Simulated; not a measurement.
## How BaHoFe2O5 absorbs and reflects light

What colour and refractive index does BaHoFe2O5 have at this level of theory?

Calculated with an electronic-structure code; DFT, PBE, plane-wave PAW, default files, scalar-relativistic, independent-particle optical response without local fields.

In doubt: warnings of the run leave room for a lower electronic state, so energies may not be the lowest and differences between runs may mislead; a part-filled 4f shell, where there is one, can sit in one of many states, so energies may not be the lowest and differences between runs may mislead.

## (1) The starting structure

It takes space group Pmmm (No. 47, orthorhombic). The conventional cell has a = 3.929 Å, b = 3.934 Å, c = 7.578 Å, α = 90.00°, β = 90.00°, γ = 90.00°. Nearest to Ho lie 8 O at 2.41 to 2.43 Å. Nearest to Ba lie 12 O at 2.78 to 3.09 Å. Fe has 5 O at 2.00 Å nearest. Nearest to O lie 2 Fe at 2.00 Å and 2 Ho at 2.43 Å and 2 Ba at 3.07 Å. Nearest to O lie 2 Fe at 2.00 Å and 2 Ho at 2.41 Å and 2 Ba at 3.09 Å. O has 2 Fe at 2.00 Å and 4 Ba at 2.78 Å nearest. Farther neighbours and most contacts between anions are not listed.

Structure file:

```cif
data_structure
_symmetry_space_group_name_H-M 'Pmmm'
_symmetry_Int_Tables_number 47
_cell_length_a 3.9290
_cell_length_b 3.9335
_cell_length_c 7.5778
_cell_angle_alpha 90.000
_cell_angle_beta 90.000
_cell_angle_gamma 90.000
_cell_volume 117.11
loop_
_atom_site_label
_atom_site_type_symbol
_atom_site_symmetry_multiplicity
_atom_site_Wyckoff_symbol
_atom_site_fract_x
_atom_site_fract_y
_atom_site_fract_z
_atom_site_occupancy
Ho1 Ho 1 c 0.00000 0.00000 0.50000 1
Ba1 Ba 1 a 0.00000 0.00000 0.00000 1
Fe1 Fe 2 t 0.50000 0.50000 0.73660 1
O1 O 2 s 0.50000 0.00000 0.68790 1
O2 O 2 r 0.00000 0.50000 0.68470 1
O3 O 1 f 0.50000 0.50000 0.00000 1
```

## (2) Spectrum

With the density converged, the vertical transitions are summed over the zone.

Contents of input.yaml:

```yaml
crystal:
  lattice:
    - [3.92896, 0.0, 0.0]
    - [0.0, 3.93355, 0.0]
    - [0.0, 0.0, 7.57777]
  atoms:
    - { symbol: Ho, position: [0.0, 0.0, 0.5], spin: 4.0 }
    - { symbol: Ba, position: [0.0, 0.0, 0.0] }
    - { symbol: Fe, position: [0.5, 0.5, 0.7366], spin: 3.0 }
    - { symbol: Fe, position: [0.5, 0.5, 0.2634], spin: 3.0 }
    - { symbol: O, position: [0.5, 0.0, 0.6879] }
    - { symbol: O, position: [0.5, 0.0, 0.3121] }
    - { symbol: O, position: [0.0, 0.5, 0.6847] }
    - { symbol: O, position: [0.0, 0.5, 0.3153] }
    - { symbol: O, position: [0.5, 0.5, 0.0] }
magnetization:
  spin_polarized: true
kpoints:
  mp_grid: { grid: [6, 6, 3] }
scf:
  occupations: { method: fermi_dirac, width: 0.05 }
hamiltonian:
  xc: pbe
  pseudopotentials: { kind: paw }
output:
  optics:
    e_range: [0, 14]
    de: 0.05
    sigma: 0.1
    nscf_kmesh: { grid: [6, 6, 4] }
    bands: { spectra_wanted_up_to: 14 }
```

Run with:

```sh
$ dft run input.yaml --threads 4 --pin off --max-ram 8192MiB --backend cpu --events-out ev --progress --plain --runs-dir out
```

Numbers of over 12 decimals in the logs are rounded to 6 here.

The program printed:

```text
Engine: dft, x86_64-unknown-linux-gnu
Pseudopotentials: kind: paw
Pseudopotential: Ho, paw, valence charge 21, recommended cutoff 420 eV (normal), Ho.paw
Pseudopotential: Ba, paw, valence charge 10, recommended cutoff 420 eV (normal), Ba.paw
Pseudopotential: Fe, paw, valence charge 16, recommended cutoff 420 eV (normal), Fe.paw
Pseudopotential: O, paw, valence charge 6, recommended cutoff 420 eV (normal), O.paw
Functional definition: PBE
  parameter kappa = 0.804
  parameter beta = 0.066725
  exchange = pbe_x(kappa = kappa, mu = beta*pi^2/3)
  correlation = pbe_c(beta = beta)
Crystal: 9 atoms, lattice volume = 117.113 Å³
Basis set: ecut = 420 eV, 2305 PW (Γ)
Bands: 62, of which v1, the nominal top of the filled ones, is band 47 counted from 1 (46 counted from 0)
Symmetry: 8 space group operations
Space group: Pmmm (ITA 47), of the structure as read, at distance tolerance 4.9e-5 Å
Magnetic group: BNS 47.249 (UNI 347), of the structure as read, at distance tolerance 4.9e-5 Å
k-points: 32 of 108
Non-local potential: Ho, projectors of the file, l = 0: 3, l = 1: 2, l = 2: 2, l = 3: 3
Non-local potential: Ba, projectors of the file, l = 0: 3, l = 1: 2, l = 2: 2, l = 3: 2
Non-local potential: Fe, projectors of the file, l = 0: 3, l = 1: 2, l = 2: 3, l = 3: 1
Non-local potential: O, projectors of the file, l = 0: 2, l = 1: 2, l = 2: 1
PAW form: soft (Blöchl's): semilocal exchange-correlation on the pseudo side does not see the compensation charge
PAW one-centre angular grid: Ho, 590 points (default); XC on 64 Gauss nodes
PAW one-centre angular grid: Ba, 194 points (default); XC on 64 Gauss nodes
PAW one-centre angular grid: Fe, 590 points (default); XC on 64 Gauss nodes
PAW one-centre angular grid: O, 110 points (default); XC on 64 Gauss nodes
Initial density: superposition of atomic densities (chi_scale 0.1, normalization cell, long waves kept (reshape's long-wave potential 0.06 eV rms))
Starting moments: Σ|m| = 10 μB on 3 of 9 sites
Initial wavefunctions: pseudopotential atomic-orbital guess
Functional: x = pbe(κ = 0.804, μ = 0.219515), c = pbe(β = 0.066725)
SCF iter   1: F=—  HF=-29083.613997 eV  |F-HF|=—  |Δ(HF+E_count)|=         —  Δρ=7.60e-2 (↑6.32e-2 ↓7.60e-2)  dr2=2.04e1  dr2_m=2.75e-1  M=9.602 μB ∫|m|=9.655 μB  β_m=0.30  ethr=3.10e-3  ⟨swp⟩=8.4  Hψ=19062  notcnv=0  defer=67
Mixer restart at iter 1: flushing history
preconditioner: auto → Kerker (q_TF=auto, 2.625 Å⁻¹)  [metal: Δε(μ)=0.020 eV  Ē_g=11.673 eV  σ=0.050 eV  W_gap=0.10  n_scr=38 (ndim 8)  ℏωp=29.7 eV  f_vac=0.000  D(μ)=3.49/eV (n_scr^D=28)]
spin=Collinear: Kerker preconditioning applied to the charge; magnetization (m = ρ↑ − ρ↓) channel mixes plain (no charge-response kernel on spin).
SCF iter   2: F=—  HF=-29074.808542 eV  |F-HF|=—  |Δ(HF+E_count)|=    8.81e0  Δρ=2.75e-2 (↑2.62e-2 ↓2.75e-2)  dr2=2.90e0  dr2_m=1.55e-1  M=9.830 μB ∫|m|=9.885 μB  β_m=0.35  ethr=3.10e-3  ⟨swp⟩=3.3  Hψ=8805  notcnv=0  defer=341
SCF iter   3: F=—  HF=-29073.266161 eV  |F-HF|=—  |Δ(HF+E_count)|=    1.54e0  Δρ=3.84e-2 (↑2.34e-2 ↓3.84e-2)  dr2=1.83e0  dr2_m=7.34e-1  M=10.830 μB ∫|m|=10.862 μB  β_m=0.67  ethr=3.10e-3  ⟨swp⟩=3.0  Hψ=5376  notcnv=0  defer=267
SCF iter   4: F=—  HF=-29073.446165 eV  |F-HF|=—  |Δ(HF+E_count)|=   1.80e-1  Δρ=6.10e-2 (↑3.01e-2 ↓6.10e-2)  dr2=3.06e0  dr2_m=1.94e0  M=11.944 μB ∫|m|=11.975 μB  β_m=0.19  ethr=1.96e-3  ⟨swp⟩=3.4  Hψ=7098  notcnv=0  defer=259
SCF iter   5: F=—  HF=-29073.238044 eV  |F-HF|=—  |Δ(HF+E_count)|=   2.08e-1  Δρ=2.51e-2 (↑2.18e-2 ↓2.51e-2)  dr2=1.02e0  dr2_m=4.50e-1  M=11.503 μB ∫|m|=11.525 μB  β_m=0.31  ethr=1.96e-3  ⟨swp⟩=2.7  Hψ=6322  notcnv=0  defer=241
SCF iter   6: F=—  HF=-29072.805577 eV  |F-HF|=—  |Δ(HF+E_count)|=   4.32e-1  Δρ=1.89e-2 (↑9.57e-3 ↓1.89e-2)  dr2=9.12e-1  dr2_m=8.89e-2  M=12.021 μB ∫|m|=12.075 μB  β_m=0.46  ethr=1.10e-3  ⟨swp⟩=3.4  Hψ=8482  notcnv=0  defer=236
[...]
SCF 1 converged in 52 iterations: F = -29073.666614 eV  dr2 = 2.83e-12
[...]
Symmetry: 4 space group operations
k-points: 40 of 108
[...]
spin=Collinear: Kerker preconditioning applied to the charge; magnetization (m = ρ↑ − ρ↓) channel mixes plain (no charge-response kernel on spin).
[...]
iteration 15: the lowest order of the open f orbitals that was found in this iteration's bands is taken; the next order that was found lies 32 meV over it there
[...]
SCF 2 converged in 51 iterations: F = -29073.703660 eV  dr2 = 1.88e-12
WARN: an SCF from ferrimagnetic starting moments (4.00, 0.00, -3.49, 3.49, 0.00, 0.00, 0.00, 0.00, 0.00 Bohr magnetons, atom by atom) was not made, by what the run has read of turns of its moments that order reads lower: the deck asks for what bars it, or types moments that do (magnetization.spin_polarized, in the input reference, names some of the keys), or the run goes by scf.lower_state_search: light, the default, which as a rule tries one only behind a close that has lost an order of both signs, or on which an open d or half-filled 4f shell of a PAW file has lost a moment that was set nearer to Hund's than to what is left; [rest of the remark cut]
WARN: an SCF from ferrimagnetic starting moments (4.00, 0.00, -3.48, 3.48, 0.00, 0.00, 0.00, 0.00, 0.00 Bohr magnetons, atom by atom) was not made, by what the run has read of turns of its moments that order reads lower: the deck asks for what bars it, or types moments that do (magnetization.spin_polarized, in the input reference, names some of the keys), or the run goes by scf.lower_state_search: light, the default, which as a rule tries one only behind a close that has lost an order of both signs, or on which an open d or half-filled 4f shell of a PAW file has lost a moment that was set nearer to Hund's than to what is left; [rest of the remark cut]
NSCF: frozen V_eff on 60 k-points
output.optics: what the bands over the 99 summed would add to eps1, eps2 and the energy-loss function is held between a lower and an upper bound (9 Lanczos steps). eps1, eps2 and their loss function (loss_summed_bands) are given on every row as the summed bands alone make them. Along an axis, on a row where the two bounds hold the loss function to about 1 % of the greater of itself and 0.5 % of |1/eps|, its cell (loss_completed) is given, with the completed eps1 and eps2 that it is formed of (a cell that is left empty reads nan in the table and null in the record). The two bounds hold it so along every axis on all 280 rows up to 14.000 eV. [rest of the remark cut]
SCF converged after 51 iterations
Magnetization: 11.9949 μB (52.4975 up, 40.5025 down)
Absolute magnetization: 12.0633 μB (∫|ρ↑−ρ↓|, with the PAW one-centre terms)
Spin contamination: 0.0666 ħ² per cell (⟨S²⟩ above its minimum at these occupations)
Per-site moments (μB) at R_I (Å): [(3.784319, 0.995752), (-0.00511198, 1.146675), (3.237825, 0.823343654925), (3.237825, 0.823344), (0.175478, 0.825453), (0.175478, 0.825453), (0.178574, 0.826428), (0.178574, 0.826428), (0.274832, 0.823343654925)]
Free energy (F): -29073.703660 eV
Harris-Foulkes:  -29073.703660 eV  (|F-HF|=7.28e-12)
Internal energy: -29073.651974 eV  (E = F + TS)
E sigma→0 (E₀):  -29073.677817 eV
Entropy (-TS):   -0.051686 eV (-5.743 meV/atom)
Fermi energy:    12.853506 eV
--- Per-component energies (eV) ---
  E_band       = -532.228758
  E_kinetic    = 2098.435521
  E_local      = -11790.659710  (includes V_loc(G=0)·N_el)
  E_nonlocal   = 1364.346759
  E_hartree    = 4969.648136
  E_xc         = -966.802725
  E_vxc        = -1132.404399  (∫ρ·V_xc dr)
  E_paw        = -15746.672426  (= ΣΔE_a)
  E_vpaw       = -1011.256676  (= ΣTr[D̂ρ^β])
  E_aug_tail   = 0.013476  (compensation charges beyond the density's cutoff)
  E_ewald      = -9001.961006
  E_smearing   = -0.051686  (= −TS)
  E_closure    = 0.000000  (closes the sum)
  Σ components = -29073.703660   (vs F -29073.703660, Δ=0.00e0)
--- Band table (eV; the first three rows and the last of 80) ---
  k-point 0 ↑: bands = [... 43 lower, 10.2841, 10.2934, 10.3447, 10.3549, 10.4589, 10.7104, 11.2085, 11.2273, ... 11 higher]
  k-point 1 ↑: bands = [... 43 lower, 10.1169, 10.1462, 10.5731, 10.5910, 10.6267, 10.7235, 11.1750, 11.1924, ... 11 higher]
  k-point 2 ↑: bands = [... 43 lower, 10.1570, 10.1817, 10.3344, 10.3839, 10.5212, 10.5640, 11.1716, 11.4188, ... 11 higher]
  k-point 39 ↓: bands = [... 43 lower, 13.3853, 13.4738, 13.6097, 13.7766, 13.7856, 13.7952, 13.9209, 13.9659, ... 11 higher]
```

Elapsed: 67 min, on 4 threads of Intel Xeon at 2.50GHz (Skylake/Cascade Lake), shared host; peak memory 5.5 GiB; 2.7 h of CPU time.

Reading the cycles: dr2 is the Hartree energy of the density residual (eV), the measure of convergence; HF is the Harris–Foulkes estimate of the energy, which meets the free energy F at convergence.

This step gave:

```
magnetization                                                : 11.99 μB
absolute magnetization                                       : 12.06 μB
main peak of the optical conductivity above 1 eV, first axis : 10.28 eV
Drude plasma energy, first axis                              : 3.046 eV
bands summed                                                 : 99
spectra valid up to                                          : 22.18 eV
program's estimate of the k-sum error in Im epsilon          : 0.13 %
electrons in the f-sum                                       : 45.28
```

The Im ε has structure finer than the step of the table below, so its rows give means over 0.5 eV, whole bins alone (the curve runs from 0.3 to 14 eV). Peaks (eV: height): E ∥ x 3.55: 4.62, 6.55: 5.37; E ∥ y 3.55: 4.54, 6.50: 5.30, 7.90: 4.26; E ∥ z 0.70: 26.6, 6.90: 5.13.

The Im ε by photon energy; means over each step:

| photon energy (eV) | E ∥ x | E ∥ y | E ∥ z |
| --- | --- | --- | --- |
| 1.0 | 4.62 | 4.70 | 13.5 |
| 1.5 | 2.38 | 3.21 | 3.28 |
| 2.0 | 0.940 | 1.27 | 0.689 |
| 2.5 | 1.88 | 1.87 | 1.31 |
| 3.0 | 3.77 | 3.64 | 2.67 |
| 3.5 | 4.39 | 4.30 | 1.78 |
| 4.0 | 2.85 | 2.83 | 2.66 |
| 4.5 | 2.01 | 1.95 | 2.05 |
| 5.0 | 2.73 | 2.71 | 2.16 |
| 5.5 | 3.24 | 3.22 | 3.08 |
| 6.0 | 3.35 | 3.34 | 3.42 |
| 6.5 | 4.61 | 4.66 | 3.69 |
| 7.0 | 4.15 | 4.05 | 4.85 |
| 7.5 | 3.84 | 3.80 | 4.02 |
| 8.0 | 4.20 | 4.21 | 4.34 |
| 8.5 | 4.03 | 4.03 | 3.61 |
| 9.0 | 3.84 | 3.82 | 4.08 |
| 9.5 | 3.97 | 4.00 | 4.26 |
| 10.0 | 4.05 | 4.06 | 3.98 |
| 10.5 | 3.68 | 3.72 | 3.59 |
| 11.0 | 2.64 | 2.67 | 2.72 |
| 11.5 | 1.80 | 1.80 | 2.05 |
| 12.0 | 1.61 | 1.61 | 1.40 |
| 12.5 | 1.82 | 1.82 | 1.44 |
| 13.0 | 1.48 | 1.46 | 1.49 |
| 13.5 | 1.28 | 1.30 | 1.39 |

The Re ε by photon energy:

| photon energy (eV) | E ∥ x | E ∥ y | E ∥ z |
| --- | --- | --- | --- |
| 0.5 | -37.2 | -36.6 | 4.77 |
| 1.0 | -7.46 | -7.13 | -6.53 |
| 1.5 | -0.742 | -0.189 | -2.19 |
| 2.0 | 2.28 | 1.80 | 2.02 |
| 2.5 | 5.46 | 5.07 | 4.21 |
| 3.0 | 4.64 | 4.62 | 4.09 |
| 3.5 | 3.55 | 3.53 | 3.71 |
| 4.0 | 2.43 | 2.34 | 4.79 |
| 4.5 | 3.55 | 3.54 | 3.84 |
| 5.0 | 3.99 | 3.91 | 4.66 |
| 5.5 | 4.33 | 4.47 | 5.01 |
| 6.0 | 3.77 | 3.88 | 3.55 |
| 6.5 | 4.31 | 3.89 | 4.84 |
| 7.0 | 2.40 | 2.40 | 3.17 |
| 7.5 | 2.74 | 2.82 | 2.67 |
| 8.0 | 2.31 | 2.36 | 2.58 |
| 8.5 | 1.80 | 1.83 | 1.97 |
| 9.0 | 1.74 | 1.74 | 2.00 |
| 9.5 | 1.44 | 1.48 | 1.41 |
| 10.0 | 1.03 | 1.03 | 0.612 |
| 10.5 | -0.218 | -0.264 | 0.541 |
| 11.0 | -0.297 | -0.387 | -0.256 |
| 11.5 | -0.0721 | -0.0669 | -0.448 |
| 12.0 | 0.751 | 0.774 | 0.310 |
| 12.5 | 0.582 | 0.570 | 0.803 |
| 13.0 | 0.606 | 0.627 | 0.989 |
| 13.5 | 0.861 | 0.867 | 0.659 |
| 14.0 | 1.24 | 1.28 | 1.07 |

Refractive index n and extinction k against photon energy:

| photon energy (eV) | n, E ∥ x | k, E ∥ x | n, E ∥ y | k, E ∥ y |
| --- | --- | --- | --- | --- |
| 1 | 0.750 | 2.83 | 0.759 | 2.78 |
| 2 | 1.54 | 0.273 | 1.40 | 0.393 |
| 3 | 2.29 | 0.769 | 2.28 | 0.760 |
| 4 | 1.76 | 0.820 | 1.74 | 0.828 |
| 5 | 2.10 | 0.666 | 2.08 | 0.655 |
| 6 | 2.10 | 0.789 | 2.12 | 0.775 |
| 7 | 1.89 | 1.08 | 1.88 | 1.07 |
| 8 | 1.89 | 1.12 | 1.90 | 1.11 |
| 9 | 1.73 | 1.12 | 1.72 | 1.10 |
| 10 | 1.60 | 1.24 | 1.60 | 1.24 |
| 11 | 1.10 | 1.22 | 1.08 | 1.25 |
| 12 | 1.12 | 0.713 | 1.13 | 0.703 |
| 13 | 1.05 | 0.697 | 1.05 | 0.686 |
| 14 | 1.22 | 0.490 | 1.24 | 0.515 |

The loss function −Im 1/ε at q → 0 has structure finer than the step of the table below, so its rows give means over 0.5 eV, whole bins alone (the curve runs from 0.3 to 14 eV). Peaks (eV: height): E ∥ x 1.75: 0.612, 4.05: 0.204, 11.75: 0.648, 13.00: 0.585; E ∥ y 1.85: 0.571, 4.05: 0.212, 11.75: 0.654, 13.00: 0.584; E ∥ z 1.75: 0.759, 12.00: 0.694, 13.60: 0.615.

Table of loss function −Im 1/ε at q → 0 by energy loss; means over each step:

| energy loss (eV) | E ∥ x | E ∥ y | E ∥ z |
| --- | --- | --- | --- |
| 1.0 | 0.0681 | 0.0764 | 0.0700 |
| 1.5 | 0.367 | 0.287 | 0.326 |
| 2.0 | 0.231 | 0.299 | 0.243 |
| 2.5 | 0.0571 | 0.0674 | 0.0598 |
| 3.0 | 0.101 | 0.102 | 0.110 |
| 3.5 | 0.143 | 0.144 | 0.0985 |
| 4.0 | 0.191 | 0.195 | 0.0985 |
| 4.5 | 0.116 | 0.115 | 0.107 |
| 5.0 | 0.109 | 0.110 | 0.0818 |
| 5.5 | 0.111 | 0.110 | 0.0876 |
| 6.0 | 0.126 | 0.123 | 0.124 |
| 6.5 | 0.121 | 0.126 | 0.103 |
| 7.0 | 0.177 | 0.179 | 0.141 |
| 7.5 | 0.173 | 0.171 | 0.172 |
| 8.0 | 0.181 | 0.179 | 0.176 |
| 8.5 | 0.205 | 0.205 | 0.211 |
| 9.0 | 0.219 | 0.218 | 0.190 |
| 9.5 | 0.222 | 0.219 | 0.211 |
| 10.0 | 0.234 | 0.234 | 0.245 |
| 10.5 | 0.273 | 0.270 | 0.275 |
| 11.0 | 0.376 | 0.371 | 0.368 |
| 11.5 | 0.557 | 0.558 | 0.497 |
| 12.0 | 0.535 | 0.537 | 0.661 |
| 12.5 | 0.497 | 0.496 | 0.535 |
| 13.0 | 0.569 | 0.568 | 0.483 |
| 13.5 | 0.536 | 0.523 | 0.556 |

Values under 1 per cm are given as 1. Absorption coefficient against photon energy:

| photon energy (eV) | E ∥ x (1/cm) | E ∥ y (1/cm) | E ∥ z (1/cm) |
| --- | --- | --- | --- |
| 0.500 | 3.2e5 | 3.2e5 | 1.4e5 |
| 1.000 | 2.9e5 | 2.8e5 | 3.2e5 |
| 1.500 | 2.0e5 | 2.0e5 | 2.6e5 |
| 2.000 | 55428 | 79654 | 43236 |
| 2.500 | 87179 | 92522 | 87448 |
| 3.000 | 2.3e5 | 2.3e5 | 1.8e5 |
| 3.500 | 3.8e5 | 3.7e5 | 1.5e5 |
| 4.000 | 3.3e5 | 3.4e5 | 2.7e5 |
| 4.500 | 2.3e5 | 2.2e5 | 2.3e5 |
| 5.000 | 3.4e5 | 3.3e5 | 2.6e5 |
| 5.500 | 4.1e5 | 4.1e5 | 3.8e5 |
| 6.000 | 4.8e5 | 4.7e5 | 4.9e5 |
| 6.500 | 7.3e5 | 7.6e5 | 5.1e5 |
| 7.000 | 7.7e5 | 7.6e5 | 8.4e5 |
| 7.500 | 7.5e5 | 7.4e5 | 7.8e5 |
| 8.000 | 9.1e5 | 9.0e5 | 9.5e5 |
| 8.500 | 9.8e5 | 9.8e5 | 8.8e5 |
| 9.000 | 1.0e6 | 1.0e6 | 1.1e6 |
| 9.500 | 1.1e6 | 1.1e6 | 1.2e6 |
| 10.000 | 1.3e6 | 1.3e6 | 1.3e6 |
| 10.500 | 1.5e6 | 1.5e6 | 1.3e6 |
| 11.000 | 1.4e6 | 1.4e6 | 1.3e6 |
| 11.500 | 1.1e6 | 1.1e6 | 1.3e6 |
| 12.000 | 8.7e5 | 8.5e5 | 9.0e5 |
| 12.500 | 1.1e6 | 1.1e6 | 8.4e5 |
| 13.000 | 9.2e5 | 9.0e5 | 8.2e5 |
| 13.500 | 8.0e5 | 8.0e5 | 9.1e5 |
| 14.000 | 7.0e5 | 7.3e5 | 6.3e5 |

From ε follow the optical constants at some laser and lamp lines:

| wavelength (nm) | n x | k x | R (%) x | 1/α x | n y | k y | R (%) y | 1/α y |
| --- | --- | --- | --- | --- | --- | --- | --- | --- |
| 1550 | 0.81 | 3.846 | 82.0 | 32 nm | 0.82 | 3.874 | 82.1 | 32 nm |
| 1064 | 0.81 | 2.245 | 60.9 | 38 nm | 0.92 | 2.133 | 55.4 | 40 nm |
| 800 | 0.99 | 1.238 | 28.0 | 51 nm | 1.31 | 1.323 | 26.0 | 48 nm |
| 405 | 2.32 | 0.777 | 20.1 | 41 nm | 2.30 | 0.775 | 20.0 | 42 nm |
| 365 | 2.22 | 1.014 | 22.1 | 29 nm | 2.20 | 0.994 | 21.6 | 29 nm |
| 308 | 1.75 | 0.795 | 14.6 | 31 nm | 1.73 | 0.802 | 14.5 | 31 nm |
| 248 | 2.10 | 0.666 | 16.5 | 30 nm | 2.08 | 0.656 | 16.1 | 30 nm |

In reflection the computed colour is blue: x = 0.227, y = 0.259, luminous reflectivity 10 %.

## (3) Results

| Quantity | Value |
| --- | --- |
| main peak of the optical conductivity above 1 eV, first axis | 10.3 eV |
| Drude plasma energy, first axis | 3.05 eV |

**Reading.** At this level (PBE, independent particles) BaHoFe2O5 is a metal with a Drude plasma energy of 3.0 eV along x, 3.1 eV along y and 0.9 eV along z; it reflects 11 % at 550 nm for E ∥ x. Along x the bare Drude plasma energy is 3.0 eV; Re ε first rises through zero at 1.67 eV, far lower, because interband transitions screen the carriers. In reflection the computed colour is blue: x = 0.227, y = 0.259, luminous reflectivity 10 %. In the base run ε includes the program's bounded estimate of what the bands above those summed add. The carriers' part of the response depends strongly on the k-mesh. Open f shells are treated without a Hubbard term, which puts f bands too near the Fermi level. Spin-orbit coupling is left out although heavy atoms are present. The magnetic state comes from one start and need not be the lowest. The Fermi-Dirac width of 0.05 eV acts as an electron temperature of 580 K in the carriers' term.

[Logs are printed without paths, hosts, clocks, repeated set-up lines and the standing remarks that a program may print on its own settings, such as how far it seeks lower states.]

[Hosts, paths, dates, database ids (printed as entryN), source tags and the programs' standing remarks are cut or masked in the printed files.]
